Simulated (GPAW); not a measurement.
# CrPbO3: optical spectrum from first principles, part 2 of 2

Aim: the dielectric function of CrPbO3, and the optical constants that follow from it.

GPAW 26.7.0; DFT, LDA, plane-wave PAW (GPAW data sets), scalar-relativistic, RPA, optical limit.

So far. Step 2 (Ground state): There are states at the Fermi level within the smearing, so the occupations stay smeared and the carriers get a Drude term.

## Step 4: Dielectric function, RPA

Transitions between filled and empty bands, summed over the zone, give the optical response, so mesh, band count and broadening shape it.

The induced potential is part of this response.

This step: DFT, LDA, plane-wave PAW (GPAW data sets), scalar-relativistic, RPA, optical limit (GPAW 26.7.0).

Input file df.py:

```python
from gpaw.response.df import DielectricFunction

df = DielectricFunction('full.gpw', frequencies={'type': 'nonlinear', 'domega0': 0.03, 'omega2': 8},
                        ecut=80,
                        eta=0.1,
                        nbands=41,
                        rate=0.2,
                        txt='df.txt')
for direction in ['x']:
    df.get_dielectric_function(xc='RPA', direction=direction, filename=f'df_{direction}.csv')
```

Launch:

```sh
$ OMP_NUM_THREADS=1 python df.py
```

What it wrote:

```text
Using integrator: PointIntegrator
NonLinearFrequencyDescriptor(from 0.000 to 39.955 eV, 435 points)
Nonperiodic BCs:  [False False False]
Using integrator: PointIntegrator
NonLinearFrequencyDescriptor(from 0.000 to 39.955 eV, 435 points)
Nonperiodic BCs:  [False False False]
Using integrator: PointIntegrator

Calculating chi0 body with:
    Ground state adapter containing:
    Number of spins: 2
    Number of kpoints: 512
    Number of irreducible kpoints: 35
    Number of completely occupied states: 18
    Number of partially occupied states: 23

    Linear response parametrization:
    q_c: [0.0, 0.0, 0.0]
    Number of frequency points: 435
    Planewave cutoff: 80.0
    Number of bands: 41
    Number of planewaves: 93
    Broadening (eta): 0.1

Integrating chi0 body.

Symmetries of q_c:
    Direct symmetries (Uq -> q): 48
    Indirect symmetries (TUq -> q): 0
In total 48 allowed symmetries.

35 groups of equivalent kpoints. 93.1640625% reduction.

Integral kind: spectral function

Calculating chi0 optical extensions with:
    Ground state adapter containing:
    Number of spins: 2
    Number of kpoints: 512
    Number of irreducible kpoints: 35
    Number of completely occupied states: 18
    Number of partially occupied states: 23

    Linear response parametrization:
    Number of frequency points: 435
    Planewave cutoff: 80.0
    Number of bands: 41
    Number of planewaves: 93
    Broadening (eta): 0.1
Integrating chi0 head and wings.

Symmetries of q_c:
    Direct symmetries (Uq -> q): 48
    Indirect symmetries (TUq -> q): 0
In total 48 allowed symmetries.

35 groups of equivalent kpoints. 93.1640625% reduction.

Integral kind: spectral function wings

Calculating drude chi0 with:
    Number of frequency points:435
    Plasma frequency decay rate: 0.2 eV

    Ground state adapter containing:
    Number of spins: 2
    Number of kpoints: 512
    Number of irreducible kpoints: 35
    Number of completely occupied states: 18
    Number of partially occupied states: 23

Symmetries of q_c:
    Direct symmetries (Uq -> q): 48
    Indirect symmetries (TUq -> q): 0
In total 48 allowed symmetries.

35 groups of equivalent kpoints. 93.1640625% reduction.

Integral kind: intraband
Plasma frequency:
[[2.33-0.j 0.  +0.j 0.  +0.j]
 [0.  +0.j 2.33-0.j 0.  +0.j]
 [0.  +0.j 0.  +0.j 2.33-0.j]]
```

The job ended after 14 s (1 thread of Arm Neoverse V2, shared host; peak memory 0.45 GiB).

This step gave:

```
centre of weight of the strongest loss peak in the window : 10.87 eV
```

The Im ε, E ∥ x has structure finer than the step of the table below, so its rows give means over 0.5 eV, whole bins alone (the curve runs from 0.619 to 15.0 eV). Peaks (eV: height): 2.78: 9.30, 3.26: 9.82, 5.27: 8.33, 6.02: 7.40, 7.55: 7.01, 8.45: 6.19, 9.02: 5.43.

Sum at mesh points, not converged in k. Table of Im ε, E ∥ x by photon energy; means over each step:

```tsv
photon energy (eV)	Im ε, E ∥ x
1.0	6.45
1.5	4.83
2.0	4.71
2.5	5.97
3.0	8.64
3.5	7.63
4.0	7.01
4.5	6.20
5.0	6.88
5.5	7.70
6.0	6.81
6.5	6.68
7.0	5.61
7.5	6.32
8.0	5.50
8.5	5.28
9.0	4.35
9.5	2.67
10.0	1.74
10.5	1.39
11.0	1.48
11.5	1.41
12.0	1.71
12.5	1.79
13.0	2.22
13.5	3.12
14.0	3.41
14.5	3.24
```

Values under 1 per cm are given as 1; sum at mesh points, not converged in k. The absorption coefficient, E ∥ x by photon energy:

```tsv
photon energy (eV)	absorption coefficient, E ∥ x (1/cm)
1.010	1.3e5
1.486	1.5e5
1.985	1.8e5
2.508	2.2e5
3.018	4.0e5
3.510	4.8e5
3.980	5.5e5
4.516	6.1e5
4.981	6.4e5
5.515	9.6e5
6.021	1.0e6
6.494	1.1e6
6.985	1.1e6
7.496	1.2e6
8.026	1.5e6
8.516	1.7e6
9.023	1.8e6
9.483	1.5e6
10.026	1.2e6
10.519	9.1e5
11.029	8.7e5
11.479	7.2e5
12.023	8.7e5
12.504	8.0e5
13.000	9.8e5
13.512	1.3e6
14.040	1.8e6
14.493	1.8e6
```

The reflectivity at normal incidence, E ∥ x has structure finer than the step of the table below, so its rows give means over 0.5 eV, whole bins alone (the curve runs from 0.619 to 15.0 eV). Peaks (eV: height): 3.26: 35.8, 5.56: 33.7, 6.66: 33.9, 8.03: 36.3, 8.58: 39.6, 9.15: 48.9.

Sum at mesh points, not converged in k. Reflectivity at normal incidence, E ∥ x against photon energy; means over each step:

```tsv
photon energy (eV)	reflectivity at normal incidence, E ∥ x (%)
1.0	30.7
1.5	25.3
2.0	26.8
2.5	31.6
3.0	33.7
3.5	31.1
4.0	29.7
4.5	27.4
5.0	29.2
5.5	32.9
6.0	30.8
6.5	31.9
7.0	29.8
7.5	31.6
8.0	34.7
8.5	35.8
9.0	41.0
9.5	41.1
10.0	35.7
10.5	21.5
11.0	12.9
11.5	8.61
12.0	9.76
12.5	9.29
13.0	11.8
13.5	16.8
14.0	21.5
14.5	22.2
```

Sum at mesh points, not converged in k. Loss function −Im 1/ε at q → 0, E ∥ x against energy loss; read off at these points:

```tsv
energy loss (eV)	loss function −Im 1/ε at q → 0, E ∥ x
0.91	0.146
1.00	0.134
1.50	0.0818
2.00	0.0601
2.50	0.0368
3.00	0.0730
3.50	0.103
4.00	0.104
4.50	0.109
5.00	0.0907
5.50	0.115
6.00	0.121
6.50	0.137
7.00	0.181
7.50	0.142
8.00	0.176
8.50	0.160
8.83	0.226
9.00	0.171
9.50	0.281
10.00	0.447
10.50	0.741
11.00	0.596
11.25	0.667
11.50	0.515
12.00	0.438
12.50	0.316
13.00	0.294
13.50	0.228
14.00	0.275
14.50	0.296
14.68	0.321
```

The Im ε, E ∥ x has structure finer than the step of the table below, so its rows give means over 0.5 eV, whole bins alone (the curve runs from 0.619 to 15.0 eV). Peaks (eV: height): without local fields 2.78: 9.83, 3.26: 10.3, 5.27: 8.91, 6.02: 8.13, 7.85: 13.4, 13.43: 4.19; with local fields 2.78: 9.30, 3.26: 9.82, 5.27: 8.33, 6.02: 7.40, 7.55: 7.01, 8.45: 6.19, 9.02: 5.43.

Sum at mesh points, not converged in k. Table of Im ε, E ∥ x by photon energy; means over each step:

```tsv
photon energy (eV)	without local fields	with local fields
1.0	6.51	6.45
1.5	4.98	4.83
2.0	4.93	4.71
2.5	6.37	5.97
3.0	9.11	8.64
3.5	7.99	7.63
4.0	7.46	7.01
4.5	6.63	6.20
5.0	7.46	6.88
5.5	8.20	7.70
6.0	7.47	6.81
6.5	7.58	6.68
7.0	6.22	5.61
7.5	8.60	6.32
8.0	10.4	5.50
8.5	6.16	5.28
9.0	3.83	4.35
9.5	2.75	2.67
10.0	2.01	1.74
10.5	1.88	1.39
11.0	2.06	1.48
11.5	2.07	1.41
12.0	2.09	1.71
12.5	2.42	1.79
13.0	3.17	2.22
13.5	4.01	3.12
14.0	2.99	3.41
14.5	2.36	3.24
```

At chosen wavelengths:

```tsv
wavelength (nm)	n	k	R (%)	1/α
1550	1.97	2.216	42.6	56 nm
1064	2.58	1.074	26.1	79 nm
633	2.94	0.874	27.8	58 nm
405	2.97	1.315	32.1	25 nm
308	2.51	1.371	29.3	18 nm
248	2.65	1.291	29.3	15 nm
193	2.10	1.584	30.7	9.7 nm
```

In reflection the computed colour is faintly blue: x = 0.293, y = 0.300, luminous reflectivity 27 %.

## Step 5: Outcome

```yaml
centre_of_weight_of_the_strongest_loss_peak_in_the_window_first_axis: 10.9 eV
```

**Reading.** At this level (LDA, RPA) CrPbO3 is a metal. The mesh is too coarse to trust the carriers' weight, the reflectivity or the colour to better than tens of per cent. In reflection the computed colour is faintly blue: x = 0.293, y = 0.300, luminous reflectivity 27 %. The carriers' damping of 0.2 eV is typed, not computed; it shapes the response at the lowest energies. Spin-orbit coupling is left out although heavy atoms are present. The magnetic state comes from one start and need not be the lowest. In this version of GPAW the matrix elements of the optical limit are incomplete, which can lower ε − 1 by up to a tenth where first-row anions or d states rule, and shift it by more in d metals. GPAW's carrier term has the form −ωp²/(ω + i·rate)², which damps like twice the rate and fails at low energy, so the curves leave the lowest energies out. The sum runs over mesh points 0.20 Å⁻¹ apart with no interpolation, so peaks are partly noise of the mesh, and the Drude plasma energy, a sum over the Fermi surface, isn't converged.

[Machine, clock and banner lines and Python warnings are left out of the logs.]

[Logs are printed without paths, hosts, clocks, repeated set-up lines and the standing remarks that a program may print on its own settings, such as how far it seeks lower states.]

[Hosts, paths, dates, database ids (printed as entryN), source tags and the programs' standing remarks are cut or masked in the printed files.]
